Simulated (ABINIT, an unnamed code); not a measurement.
# Excitons of KF (Pm-3m): kernels and approximations, part 3 of 3

Aim: the absorption spectrum of KF (Pm-3m) with electron-hole interaction, and what each part of the kernel does.

ABINIT 10.8.3.22 (patched build) and the unnamed code; LDA and many-body steps on it, plane waves. Known limits of the many-body steps: not at the basis limit; coarse k mesh; bindings not settled in the k mesh.

So far. Step 13 (Empty states on the mesh, 8×8×8 mesh, 22 bands): On this mesh the gap is 6.010 eV.

## 14. Denser, shifted k mesh (8×8×8)

This step: Bethe-Salpeter equation on LDA with a scissors shift, plane waves, norm-conserving pseudopotentials.

run.abi

```
acell 3*1.0 Angstrom
rprim 
  3.258955000000 0.000000000000 0.000000000000
  0.000000000000 3.258955000000 0.000000000000
  0.000000000000 0.000000000000 3.258955000000
ntypat 2
znucl 19 9
natom 2
typat 1 2
xred 
  0.000000000000 0.000000000000 0.000000000000
  0.500000000000 0.500000000000 0.500000000000
pp_dirpath "pseudos"
pseudos "K.upf, F.upf"
ecut 36
ngkpt 8 8 8
nshiftk 1
shiftk 0.11 0.21 0.31
kptopt 3
chksymbreak 0
istwfk *1
occopt 1
irdwfk 1
optdriver 99
bs_calctype 1
mbpt_sciss 4.093 eV
bs_loband 6
nband 12
bs_exchange_term 1
bs_coulomb_term 21
bs_coupling 0
bs_algorithm 2
bs_freq_mesh 0 16 0.1 eV
zcut 0.15 eV
ecuteps 3
ecutwfn 18
inclvkb 2
mdf_epsinf 2.18
irdden 1
bs_haydock_niter 300
bs_haydock_tol -0.02 0
indata_prefix "in"
outdata_prefix "out"
tmpdata_prefix "tmp"
```

On the command line:

```
$ abinit run.abi > log
```

Numbers of over 12 decimals in the logs are rounded to 6 here.

What it wrote:

```text
.Version 10.8.3.22 of ABINIT. v10.8.2 released Aug 2026.

 Symmetries : space group Pm -3 m (#221); Bravais cP (primitive cubic)
[... echo of the input left out ...]
== DATASET  1 ==================================================================
-   mpi_nproc: 1, omp_nthreads: -1 (-1 if OMP is not activated)

--- !DatasetInfo
iteration_state: {dtset: 1, }
dimensions: {natom: 2, nkpt: 512, mband: 12, nsppol: 1, nspinor: 1, nspden: 1, mpw: 873, }
cutoff_energies: {ecut:  18.0, pawecutdg:  -1.0, }
[...]
0.1000   1.5357   0.0002   1.3722   0.0001   1.4827   0.0001
   0.2000   1.5359   0.0004   1.3722   0.0001   1.4828   0.0003
[...]
0.8000   1.5398   0.0016   1.3735   0.0005   1.4857   0.0012
   0.9000   1.5409   0.0018   1.3738   0.0006   1.4865   0.0013

== END DATASET(S) ==============================================================
================================================================================

 -outvars: echo values of variables after computation  --------
           etotal      0.0000000000E+00
            nband          12
             nkpt         512
          spgroup         221
 [... the other variables as echoed above ...]

 Calculation completed.
```

This step gave:

| Quantity | Value |
| --- | --- |
| direct gap of the transition levels | 10.15 eV |
| transitions in the window | 6144 |
| Coulomb term of one mesh cell | 0.7204 eV |

## 15. First band above the last

Changes to run.abi since step 14:

```diff
@@ -15,6 +15,6 @@
 ecut 36
-ngkpt 8 8 8
+ngkpt 4 4 4
 nshiftk 1
-shiftk 0.11 0.21 0.31
-kptopt 3
+shiftk 0 0 0
+kptopt 1
 chksymbreak 0
@@ -26,17 +26,14 @@
 mbpt_sciss 4.093 eV
-bs_loband 6
-nband 12
+bs_loband 11
+nband 10
 bs_exchange_term 1
-bs_coulomb_term 21
+bs_coulomb_term 11
 bs_coupling 0
-bs_algorithm 2
-bs_freq_mesh 0 16 0.1 eV
+bs_algorithm 1
+bs_freq_mesh 0 13 0.1 eV
 zcut 0.15 eV
-ecuteps 3
+ecuteps 3.6
 ecutwfn 18
 inclvkb 2
-mdf_epsinf 2.18
-irdden 1
-bs_haydock_niter 300
-bs_haydock_tol -0.02 0
+irdscr 1
 indata_prefix "in"
```

On the command line:

```
$ abinit run.abi > log
```

What it wrote:

```text
.Version 10.8.3.22 of ABINIT. v10.8.2 released Aug 2026.

 Symmetries : space group Pm -3 m (#221); Bravais cP (primitive cubic)
================================================================================
 Values of the parameters that define the memory need of the present run
     intxc =       0    ionmov =       0      iscf =       7    lmnmax =       6
     lnmax =       6     mgfft =      24  mpssoang =       3    mqgrid =    3001
     natom =       2  nloc_mem =       1    nspden =       1   nspinor =       1
    nsppol =       1      nsym =      48    n1xccc =    2501    ntypat =       2
    occopt =       1   xclevel =       1
-    mband =          10        mffmem =           1         mkmem =          10
       mpw =         872          nfft =       13824          nkpt =          10
================================================================================
  Rough estimation (10% accuracy) of disk space for files :
================================================================================

--------------------------------------------------------------------------------
------------- Echo of variables that govern the present computation ------------
--------------------------------------------------------------------------------
 -outvars: echo values of preprocessed input variables --------
            acell      1.8897261259E+00  1.8897261259E+00  1.8897261259E+00 Bohr

     bs_algorithm           1
     bs_freq_mesh      0.00000000E+00  4.77741188E-01  3.67493222E-03 Hartree
        bs_loband          11
      chksymbreak           0
             ecut      1.80000000E+01 Hartree
          ecuteps      3.60000000E+00 Hartree
          ecutwfn      1.80000000E+01 Hartree
-          fftalg         112
           irdscr           1
[...]
10)     5.00000000E-01  5.00000000E-01  5.00000000E-01       0.01563

 Together with 48 symmetry operations and time-reversal symmetry
 yields    64 points in the full Brillouin Zone.

 vcoul_init : cutoff-mode = AUXILIARY_FUNCTION
 q-points for optical limit:   1
     1)      0.000010    0.000020    0.000030
 setmesh: FFT mesh size selected  =    18x   18x   18
          total number of points  =         5832

 ==== Fundamental parameters for the solution of the Bethe-Salpeter equation: ====
 Algorithm: Direct diagonalization.
 Dimension of the v, W matrices,  npweps  = 81
 Cutoff for the wavefunctions,    npwwfn  = 847
 Number of k-points in the IBZ,   nkibz   = 10
 Highest empty band included,     nband   = 10
 === Spin UP ===
 Number of resonant transitions          0
 Lowest occupied state                   11
 Highest occupied state                  8
 Lowest unoccupied state                 9
 Highest unoccupied state                10
 Minimum frequency [eV]           Emin    =   0.00
 Maximum frequency [eV]           Emax    =  13.00
 Frequency step [eV]              dE      =   0.10
 Lorentzian broadening [eV]       eta     =   0.15
 RPA L0 with KS energies and KS wavefunctions
 Scissors operator energy [eV] =          4.09
 Local fields effects (v term) included
 Excitonic effects (W term) included
 Full W_GG' included
 W is read from an external SCR file
 Resonant-only calculation (Hermitian case)

 Calculating epsilon_Macro(q-->0,w), along the following directions:
 q = (  0.980161  0.000000  0.000000) [r.l.u.]
 q = (  0.000000  0.980161  0.000000) [r.l.u.]
 q = (  0.000000  0.000000  0.980161) [r.l.u.]
 q = (  0.980161  0.000000  0.000000) [r.l.u.]
 q = (  0.000000  0.980161  0.000000) [r.l.u.]
 q = (  0.000000  0.000000  0.980161) [r.l.u.]
 Number of electrons calculated from density =   15.9808; Expected =   16.0000
 average of density, n =  0.068417
 r_s =    1.5168
 omega_plasma =   25.2312 [eV]

. Writing resonant excitonic Hamiltonian on file out_BSR; file size=   0.00 [Gb].

--- !ERROR
message: |
    Wrong number of transitions: my_hsize= 0

--- from the log ---
Wrong number of transitions: my_hsize= 0
```

The run stopped with an error.

The program's words: Wrong number of transitions: my_hsize= 0

The fault put into this input: a window without a filled band.

## 16. The runs together

```csv
run,mesh,transitions,broadening (eV),direct gap (eV),lowest state (eV),binding (eV),mesh cell's term (eV),tallest peak (eV),height
excitons,4×4×4,768,0.15,10.081,8.382,1.699,1.499,9.60,3.52
triplet (no exchange term),4×4×4,576,0.15,10.081,8.320,1.761,1.499,-,-
beyond Tamm-Dancoff,4×4×4,576,0.15,10.081,8.380,1.701,1.499,9.60,3.48
RPA with local fields (no direct term),4×4×4,768,0.15,10.081,-,-,-,14.00,3.18
model screening,4×4×4,768,0.15,10.081,-,-,1.441,9.60,3.29
"denser, shifted k mesh (6×6×6)",6×6×6,2592,0.15,10.206,-,-,0.960,8.70,5.26
"denser, shifted k mesh (8×8×8)",8×8×8,6144,0.15,10.151,-,-,0.720,8.70,5.09
```

## 17. Outcome

| Item | Value |
| --- | --- |
| excitons | lowest state 8.382 eV (not settled in the k mesh) |
| triplet (no exchange term) | lowest state 8.320 eV (not settled in the k mesh) |
| beyond Tamm-Dancoff | lowest state 8.380 eV (not settled in the k mesh) |
| RPA with local fields (no direct term) | tallest peak 14.0 eV |
| model screening | tallest peak 9.6 eV |
| denser, shifted k mesh (6×6×6) | tallest peak 8.7 eV |
| denser, shifted k mesh (8×8×8) | tallest peak 8.7 eV |

On the 4×4×4 mesh the lowest exciton lies at 8.382 eV, 1.699 eV below the direct gap; one cell of the mesh carries a screened Coulomb term of 1.50 eV, so this binding is not shown settled. Triplet (no exchange term), against «excitons (4×4×4)»: the lowest state moves by −0.062 eV (keys changed: nband, bs_exchange_term and bs_freq_mesh). Triplets are dark. Beyond Tamm-Dancoff, against «excitons (4×4×4)»: the lowest state stays within 0.01 eV (keys changed: nband, bs_coupling and bs_freq_mesh). RPA with local fields (no direct term), against «excitons (4×4×4)»: the tallest peak goes from 9.60 eV to 14.00 eV (keys changed: bs_coulomb_term, bs_algorithm, bs_haydock_niter and bs_haydock_tol). Model screening, against «excitons (4×4×4)»: the tallest peak stays (keys changed: bs_coulomb_term, bs_algorithm, irdscr, mdf_epsinf, irdden, bs_haydock_niter and bs_haydock_tol). Denser, shifted k mesh (6×6×6), against «model screening (4×4×4)»: the tallest peak goes from 9.60 eV to 8.70 eV (keys changed: ngkpt, shiftk, kptopt and ecuteps). Denser, shifted k mesh (8×8×8), against «denser, shifted k mesh (6×6×6)»: the tallest peak stays (keys changed: ngkpt). For «beyond Tamm-Dancoff» the program prints the energy to 0.01 eV alone, so further digits and smaller shifts mean nothing. A rigid shift treats all transitions alike. In the G0W0 table the openings from the upper filled bands to the empty bands at the same k run from +4.10 to +5.07 eV (median +5.05), where the shift is +4.09 eV, so peaks stand off by such differences. Lines within a few meV of each other can be one level split by numerical noise, or distinct levels. Screening is static and electronic alone, and only transitions inside the band window count. The 4×4×4 mesh is coarse for this cell, which bears on the long-range parts of exchange and screening.

[Paths, hosts, dates, memory and timing lines, banners, echoed tables and standing remarks are left out of the program output.]

[Logs are printed without paths, hosts, clocks, repeated set-up lines and the standing remarks that a program may print on its own settings, such as how far it seeks lower states.]

[Runs of the session that timed out or met a known fault of the program may be left out.]

[Hosts, paths, dates, database ids (printed as entryN), source tags and the programs' standing remarks are cut or masked in the printed files.]

[G0W0 gaps are taken among the corrected bands and points alone; a level outside them can change the order at an edge.]

[Where the unnamed code stands beside ABINIT at settings called matched, ABINIT's density can come from a denser mesh and the files from another edition; pairs whose starting gaps differed by over 0.03 eV were left out, so agreement reads better than it is.]
